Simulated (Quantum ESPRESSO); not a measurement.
# CsBr (Pm-3m): potentials for phonons

Wanted: the same phonon run on CsBr (Pm-3m) at several levels.

Calculated with Quantum ESPRESSO 7.5; DFT LDA, scalar-relativistic, plane waves, PseudoDojo norm-conserving pseudopotentials.

The database entry behind the starting cell differs from later determinations by our own check (0.1 to 0.3 % short, probably kX units), so it need not match the best structure at ambient conditions.

## (1) The structure

The structure is cubic, space group Pm-3m (No. 221). Conventional cell: a = 4.286 Å, b = 4.286 Å, c = 4.286 Å, α = 90.00°, β = 90.00°, γ = 90.00°. Cs has 8 Br at 3.71 Å nearest. Br has 8 Cs at 3.71 Å nearest. Farther neighbours and most contacts between anions are not listed.

As a file:

```
CELL_PARAMETERS angstrom
4.28600 0.00000 0.00000
0.00000 4.28600 0.00000
0.00000 0.00000 4.28600
ATOMIC_POSITIONS crystal
Cs 0.00000 0.00000 0.00000
Br 0.50000 0.50000 0.50000
```

## (2) A probe with smearing

A cheap run with smearing and empty bands tells whether the crystal has a gap, which decides between fixed occupations and smearing later on.

Input file probe.in:

```
&control
   calculation = 'scf'
   prefix = 'x'
   outdir = './tmp'
   pseudo_dir = './pseudo'
   tprnfor = .true.
   tstress = .true.
   verbosity = 'high'
/
&system
   ibrav = 1
   celldm(1) = 8.09936617
   nat = 2
   ntyp = 2
   ecutwfc = 36.0
   occupations = 'smearing'
   smearing = 'gaussian'
   degauss = 0.01
/
&electrons
   conv_thr = 1.0d-07
   mixing_beta = 0.7
   electron_maxstep = 100
/
ATOMIC_SPECIES
 Cs    132.9055  Cs.upf
 Br     79.9040  Br.upf
ATOMIC_POSITIONS crystal
 Cs     0.000000000   0.000000000   0.000000000
 Br     0.500000000   0.500000000   0.500000000
K_POINTS automatic
 4 4 4 0 0 0
```

Run with:

```console
OMP_NUM_THREADS=1 mpirun -n 4 pw.x -nk 4 -in probe.in > probe.out
```

The log of the run:

```text
[banners, grids, parts of the stress and lines that vanish by symmetry left out]
Program PWSCF v.7.5
     bravais-lattice index     =            1
     lattice parameter (alat)  =       8.0994  a.u.
[...]
kinetic-energy cutoff     =      36.0000  Ry
     charge density cutoff     =     144.0000  Ry
     scf convergence threshold =      1.0E-07
[...]
Exchange-correlation= SLA  PW   NOGX NOGC
                           (   1   4   0   0   0   0   0)
[...]
48 Sym. Ops., with inversion, found
[...]
(     0          1          0      )
                  (     0          0          1      )
[...]
(  0.0000000  1.0000000  0.0000000 )
                  (  0.0000000  0.0000000  1.0000000 )
[...]
(     0         -1          0      )
                  (     0          0          1      )
[...]
(  0.0000000 -1.0000000  0.0000000 )
[...]
(     0          0          1      )
                  (     1          0          0      )
[...]
( -1.0000000  0.0000000  0.0000000 )
                  (  0.0000000  1.0000000  0.0000000 )
[...]
number of k points=    10  Gaussian smearing, width (Ry)=  0.0100
[...]
End of self-consistent calculation
[...]
the Fermi energy is     5.3809 ev
!    total energy              =     -78.70686059 Ry
[...]
convergence has been achieved in   6 iterations
[...]
atom    1 type  1   force =     0.00000000    0.00000000    0.00000000
     atom    2 type  2   force =     0.00000000    0.00000000    0.00000000
[...]
Total force =     0.000000     Total SCF correction =     0.000000
[...]
total   stress  (Ry/bohr**3)                   (kbar)     P=      -19.17
[...]
XML data file, charge density, pseudopotentials, collected wavefunctions

   JOB DONE.
```

It took 1.7 s on 4 MPI ranks of Arm Neoverse V2, shared host; 5.3 s of CPU time.

Read from the output:

* volume per atom: 39.37 Å³
* pressure: -1.917 GPa
* gap on the k-mesh: 4.130 eV

A gap of 4.1 eV opens on this mesh, so the crystal is taken as an insulator; the start stands at -1.9 GPa.

## (3) Relaxing the cell and atoms

The harmonic expansion starts where the forces on the atoms vanish, and stress shifts the frequencies, so cell and atoms are relaxed with tight thresholds.

Input file relax.in:

```
&control
   calculation = 'vc-relax'
   prefix = 'x'
   outdir = './tmp'
   pseudo_dir = './pseudo'
   tprnfor = .true.
   tstress = .true.
   forc_conv_thr = 2.0d-05
   etot_conv_thr = 1.0d-07
   nstep = 40
/
&system
   ibrav = 1
   celldm(1) = 8.09936617
   nat = 2
   ntyp = 2
   ecutwfc = 36.0
   occupations = 'fixed'
   nbnd = 10
/
&electrons
   conv_thr = 1.0d-11
   mixing_beta = 0.7
   electron_maxstep = 100
/
&ions
/
&cell
   press_conv_thr = 0.2
/
ATOMIC_SPECIES
 Cs    132.9055  Cs.upf
 Br     79.9040  Br.upf
ATOMIC_POSITIONS crystal
 Cs     0.000000000   0.000000000   0.000000000
 Br     0.500000000   0.500000000   0.500000000
K_POINTS automatic
 6 6 6 0 0 0
```

Run with:

```console
OMP_NUM_THREADS=1 mpirun -n 4 pw.x -nk 4 -in relax.in > relax.out
```

The log of the run:

```text
[banners, grids, parts of the stress and lines that vanish by symmetry left out]
[banner, memory and clock lines left out]
Program PWSCF v.7.5

[...]
kinetic-energy cutoff     =      36.0000  Ry
     charge density cutoff     =     144.0000  Ry
     scf convergence threshold =      1.0E-11
[...]
energy convergence thresh.=      1.0E-07
     force convergence thresh. =      2.0E-05
     press convergence thresh. =      2.0E-01
     Exchange-correlation= SLA  PW   NOGX NOGC
                           (   1   4   0   0   0   0   0)
[...]
48 Sym. Ops., with inversion, found
[...]
number of k points=    20
[...]
End of self-consistent calculation
[...]
highest occupied, lowest unoccupied level (ev):     2.8348    6.9669
!    total energy              =     -78.70696116 Ry
[...]
convergence has been achieved in  10 iterations
[...]
atom    1 type  1   force =     0.00000000    0.00000000    0.00000000
     atom    2 type  2   force =     0.00000000    0.00000000    0.00000000
     Total force =     0.000000     Total SCF correction =     0.000000
[...]
total   stress  (Ry/bohr**3)                   (kbar)     P=      -19.26
[...]
number of bfgs steps    =   0
[...]
CELL_PARAMETERS (alat=  8.09936617)
[...]
ATOMIC_POSITIONS (crystal)
Cs               0.0000000000        0.0000000000        0.0000000000
Br               0.5000000000        0.5000000000        0.5000000000
[...]
New effective cutoffs (rho, wfc):  144.17   36.23
[...]
End of self-consistent calculation
[...]
highest occupied, lowest unoccupied level (ev):     2.9206    7.0892
!    total energy              =     -78.70761903 Ry
[...]
convergence has been achieved in   7 iterations
[...]
atom    1 type  1   force =     0.00000000    0.00000000    0.00000000
     atom    2 type  2   force =     0.00000000    0.00000000    0.00000000
     Total force =     0.000000     Total SCF correction =     0.000000
[...]
total   stress  (Ry/bohr**3)                   (kbar)     P=      -17.95
[...]
number of bfgs steps    =   1
[...]
WARNING: bfgs curvature condition failed, Theta= 0.864
[...]
CELL_PARAMETERS (alat=  8.09936617)
[...]
ATOMIC_POSITIONS (crystal)
Cs               0.0000000000        0.0000000000        0.0000000000
Br               0.5000000000        0.5000000000        0.5000000000
[...]
New effective cutoffs (rho, wfc):  145.60   36.59
[...]
End of self-consistent calculation
[...]
highest occupied, lowest unoccupied level (ev):     3.0521    7.2768
!    total energy              =     -78.70850851 Ry
[...]
convergence has been achieved in   7 iterations
[...]
atom    1 type  1   force =     0.00000000    0.00000000    0.00000000
     atom    2 type  2   force =     0.00000000    0.00000000    0.00000000
     Total force =     0.000000     Total SCF correction =     0.000000
[...]
total   stress  (Ry/bohr**3)                   (kbar)     P=      -15.85
[...]
number of bfgs steps    =   2
[...]
CELL_PARAMETERS (alat=  8.09936617)
[...]
ATOMIC_POSITIONS (crystal)
[...]
New effective cutoffs (rho, wfc):  147.79   37.14
[...]
End of self-consistent calculation
[...]
atom    2 type  2   force =     0.00000000    0.00000000    0.00000000
     Total force =     0.000000     Total SCF correction =     0.000000
[...]
total   stress  (Ry/bohr**3)                   (kbar)     P=       -6.30
[...]
number of bfgs steps    =   4
[...]
CELL_PARAMETERS (alat=  8.09936617)
[...]
ATOMIC_POSITIONS (crystal)
[...]
New effective cutoffs (rho, wfc):  154.63   38.86
[...]
highest occupied, lowest unoccupied level (ev):     3.9140    8.4260
!    total energy              =     -78.71100735 Ry
[...]
convergence has been achieved in   9 iterations
[...]
atom    1 type  1   force =     0.00000000    0.00000000    0.00000000
     atom    2 type  2   force =     0.00000000    0.00000000    0.00000000
     Total force =     0.000000     Total SCF correction =     0.000000
[...]
total   stress  (Ry/bohr**3)                   (kbar)     P=        0.88
[...]
number of bfgs steps    =   5
[...]
CELL_PARAMETERS (alat=  8.09936617)
[...]
ATOMIC_POSITIONS (crystal)
[...]
New effective cutoffs (rho, wfc):  154.20   38.75
[...]
highest occupied, lowest unoccupied level (ev):     3.8723    8.3924
!    total energy              =     -78.71101285 Ry
[...]
convergence has been achieved in   7 iterations
[...]
atom    1 type  1   force =     0.00000000    0.00000000    0.00000000
     atom    2 type  2   force =     0.00000000    0.00000000    0.00000000
     Total force =     0.000000     Total SCF correction =     0.000000
[...]
total   stress  (Ry/bohr**3)                   (kbar)     P=       -0.05
[...]
number of bfgs steps    =   6
[...]
CELL_PARAMETERS (alat=  8.09936617)
[...]
ATOMIC_POSITIONS (crystal)
[...]
New effective cutoffs (rho, wfc):  154.23   38.75
[...]
End of self-consistent calculation
[...]
highest occupied, lowest unoccupied level (ev):     3.8746    8.3943
!    total energy              =     -78.71101287 Ry
[...]
convergence has been achieved in   5 iterations
[...]
atom    1 type  1   force =     0.00000000    0.00000000    0.00000000
     atom    2 type  2   force =     0.00000000    0.00000000    0.00000000
     Total force =     0.000000     Total SCF correction =     0.000000
[...]
total   stress  (Ry/bohr**3)                   (kbar)     P=       -0.00
[...]
bfgs converged in   8 scf cycles and   7 bfgs steps
[...]
End of BFGS Geometry Optimization
     Final enthalpy           =     -78.7110128723 Ry
     File ./tmp/x.bfgs deleted, as requested
[...]
CELL_PARAMETERS (alat=  8.09936617)
[...]
ATOMIC_POSITIONS (crystal)
Cs               0.0000000000        0.0000000000        0.0000000000
Br               0.5000000000        0.5000000000        0.5000000000
[...]
Final scf calculation at the relaxed structure.
[...]
kinetic-energy cutoff     =      36.0000  Ry
     charge density cutoff     =     144.0000  Ry
     scf convergence threshold =      1.0E-13
[...]
press convergence thresh. =      2.0E-01
     Exchange-correlation= SLA  PW   NOGX NOGC
                           (   1   4   0   0   0   0   0)
[...]
48 Sym. Ops., with inversion, found
[...]
number of k points=    20
[...]
c_bands:  1 eigenvalues not converged
     c_bands:  2 eigenvalues not converged
[...]
End of self-consistent calculation
[...]
highest occupied, lowest unoccupied level (ev):     3.8753    8.3945
!    total energy              =     -78.71030309 Ry
[...]
convergence has been achieved in  13 iterations
[...]
atom    1 type  1   force =     0.00000000    0.00000000    0.00000000
     atom    2 type  2   force =     0.00000000    0.00000000    0.00000000
     Total force =     0.000000     Total SCF correction =     0.000000
[...]
total   stress  (Ry/bohr**3)                   (kbar)     P=       -1.47
[...]
XML data file, charge density, pseudopotentials, collected wavefunctions
```

Elapsed: 10 s, on 4 MPI ranks.

Relaxation path:

| step | energy less that of the first step (eV) | largest force (eV/Å) | pressure (GPa) | volume (Å³) |
| --- | --- | --- | --- | --- |
| 1 | 0.0000 | 0.0000 | -1.93 | 78.73 |
| 2 | -0.0090 | 0.0000 | -1.79 | 77.96 |
| 3 | -0.0211 | 0.0000 | -1.58 | 76.82 |
| 4 | -0.0360 | 0.0000 | -1.24 | 75.12 |
| 5 | -0.0508 | 0.0000 | -0.63 | 72.62 |
| 6 | -0.0551 | 0.0000 | 0.09 | 70.19 |
| 7 | -0.0551 | 0.0000 | -0.01 | 70.48 |
| 8 | -0.0551 | 0.0000 | 0.00 | 70.46 |
| 9 | -0.0455 | 0.0000 | -0.15 | 70.46 |

| conventional cell, symmetrised | before | after | change |
| --- | --- | --- | --- |
| a (Å) | 4.286 | 4.130 | -3.6 % |
| b (Å) | 4.286 | 4.130 | -3.6 % |
| c (Å) | 4.286 | 4.130 | -3.6 % |
| volume (Å³/atom) | 39.37 | 35.23 | -10.5 % |

The relaxed structure:

```
CELL_PARAMETERS angstrom
4.13038 0.00000 0.00000
0.00000 4.13038 0.00000
0.00000 0.00000 4.13038
ATOMIC_POSITIONS crystal
Cs 0.00000 0.00000 0.00000
Br 0.50000 0.50000 0.50000
```

The last row of the table of steps is pw.x's closing run on a basis chosen anew for the final cell, so its energy can jump.

Numbers from this step:

```
volume per atom   : 35.23 Å³
pressure          : -0.147 GPa
gap on the k-mesh : 4.519 eV
```

The volume changes by -10.5 % from the cell with which this run began.

## (4) Relaxation

A variable-cell run keeps the plane waves of its start, so its end shows a stress on a fresh basis; a second run from that cell removes it.

relax.in, as its differences from that of step 3:

```diff
@@ -13,3 +13,3 @@
    ibrav = 1
-   celldm(1) = 8.09936617
+   celldm(1) = 7.8052882
    nat = 2
```

The log of the run:

```text
[banners, grids, parts of the stress and lines that vanish by symmetry left out]
[banner, memory and clock lines left out]
Program PWSCF v.7.5

[...]
kinetic-energy cutoff     =      36.0000  Ry
     charge density cutoff     =     144.0000  Ry
     scf convergence threshold =      1.0E-11
[...]
energy convergence thresh.=      1.0E-07
     force convergence thresh. =      2.0E-05
     press convergence thresh. =      2.0E-01
     Exchange-correlation= SLA  PW   NOGX NOGC
                           (   1   4   0   0   0   0   0)
[...]
48 Sym. Ops., with inversion, found
[...]
number of k points=    20
[...]
c_bands:  1 eigenvalues not converged
[...]
End of self-consistent calculation
[...]
highest occupied, lowest unoccupied level (ev):     3.8753    8.3945
!    total energy              =     -78.71030309 Ry
[...]
press convergence thresh. =      2.0E-01
     Exchange-correlation= SLA  PW   NOGX NOGC
                           (   1   4   0   0   0   0   0)
[...]
48 Sym. Ops., with inversion, found
[...]
number of k points=    20
[...]
c_bands:  1 eigenvalues not converged
     c_bands:  2 eigenvalues not converged
     c_bands:  2 eigenvalues not converged
[...]
End of self-consistent calculation
[...]
highest occupied, lowest unoccupied level (ev):     3.9383    8.4452
!    total energy              =     -78.71026231 Ry
[...]
convergence has been achieved in  13 iterations
[...]
atom    1 type  1   force =     0.00000000    0.00000000    0.00000000
     atom    2 type  2   force =     0.00000000    0.00000000    0.00000000
     Total force =     0.000000     Total SCF correction =     0.000000
[...]
total   stress  (Ry/bohr**3)                   (kbar)     P=       -0.12
[...]
XML data file, charge density, pseudopotentials, collected wavefunctions
```

Wall time 8.2 s (4 MPI ranks).

Step by step:

| step | energy less that of the first step (eV) | largest force (eV/Å) | pressure (GPa) | volume (Å³) |
| --- | --- | --- | --- | --- |
| 1 | 0.0000 | 0.0000 | -0.15 | 70.46 |
| 2 | 0.0000 | 0.0000 | -0.13 | 70.41 |
| 3 | -0.0001 | 0.0000 | -0.10 | 70.33 |
| 4 | -0.0002 | 0.0000 | -0.06 | 70.21 |
| 5 | -0.0002 | 0.0000 | 0.00 | 70.04 |
| 6 | -0.0002 | 0.0000 | 0.00 | 70.03 |
| 7 | 0.0006 | 0.0000 | -0.01 | 70.03 |

| conventional cell, symmetrised | before | after | change |
| --- | --- | --- | --- |
| a (Å) | 4.130 | 4.122 | -0.2 % |
| b (Å) | 4.130 | 4.122 | -0.2 % |
| c (Å) | 4.130 | 4.122 | -0.2 % |
| volume (Å³/atom) | 35.23 | 35.01 | -0.6 % |

Final coordinates:

```cif
data_structure
_symmetry_space_group_name_H-M 'P 1'
_symmetry_Int_Tables_number 1
_cell_length_a 4.1218
_cell_length_b 4.1218
_cell_length_c 4.1218
_cell_angle_alpha 90.000
_cell_angle_beta 90.000
_cell_angle_gamma 90.000
_cell_volume 70.03
loop_
_atom_site_label
_atom_site_type_symbol
_atom_site_fract_x
_atom_site_fract_y
_atom_site_fract_z
_atom_site_occupancy
Cs1 Cs 0.00000 0.00000 0.00000 1
Br2 Br 0.50000 0.50000 0.50000 1
```

Numbers from this step:

```yaml
volume_per_atom: 35.01 Å³
pressure: -0.01200 GPa
gap_on_the_k_mesh: 4.507 eV
```

The volume changes by -0.6 % from the cell with which this run began.

## (5) Self-consistent run for the response

Perturbation theory inherits every error of the wavefunctions, so the threshold is set near the limit of the arithmetic. With a gap, occupations are fixed, which also allows the response to an electric field.

Input file scf.in:

```
&control
   calculation = 'scf'
   prefix = 'x'
   outdir = './tmp'
   pseudo_dir = './pseudo'
   tprnfor = .true.
   tstress = .true.
/
&system
   ibrav = 1
   celldm(1) = 7.789151
   nat = 2
   ntyp = 2
   ecutwfc = 36.0
   occupations = 'fixed'
   nbnd = 10
/
&electrons
   conv_thr = 1.0d-12
   mixing_beta = 0.7
   electron_maxstep = 100
/
ATOMIC_SPECIES
 Cs    132.9055  Cs.upf
 Br     79.9040  Br.upf
ATOMIC_POSITIONS crystal
 Cs     0.000000000   0.000000000   0.000000000
 Br     0.500000000   0.500000000   0.500000000
K_POINTS automatic
 6 6 6 0 0 0
```

Run with:

```console
OMP_NUM_THREADS=1 mpirun -n 4 pw.x -nk 4 -in scf.in > scf.out
```

The log of the run:

```text
[banners, grids, parts of the stress and lines that vanish by symmetry left out]
[banner, memory and clock lines left out]
Program PWSCF v.7.5

[...]
kinetic-energy cutoff     =      36.0000  Ry
     charge density cutoff     =     144.0000  Ry
     scf convergence threshold =      1.0E-12
[...]
Exchange-correlation= SLA  PW   NOGX NOGC
                           (   1   4   0   0   0   0   0)
[...]
48 Sym. Ops., with inversion, found
[...]
number of k points=    20
[...]
c_bands:  1 eigenvalues not converged
[...]
End of self-consistent calculation
[...]
highest occupied, lowest unoccupied level (ev):     3.9383    8.4452
!    total energy              =     -78.71026231 Ry
[...]
convergence has been achieved in  10 iterations
[...]
atom    1 type  1   force =     0.00000000    0.00000000    0.00000000
     atom    2 type  2   force =     0.00000000    0.00000000    0.00000000
     Total force =     0.000000     Total SCF correction =     0.000000
[...]
total   stress  (Ry/bohr**3)                   (kbar)     P=       -0.12
[...]
XML data file, charge density, pseudopotentials, collected wavefunctions
```

It took 2.2 s on 4 MPI ranks.

The cell stands at -0.012 GPa, close enough for phonons.

(Continued in part 2 of 3.)

[Host names and launcher messages were left out of these logs when they were recorded.]

[Logs are printed without paths, hosts, clocks, repeated set-up lines and the standing remarks that a program may print on its own settings, such as how far it seeks lower states.]

[Hosts, paths, dates, database ids (printed as entryN), source tags and the programs' standing remarks are cut or masked in the printed files.]
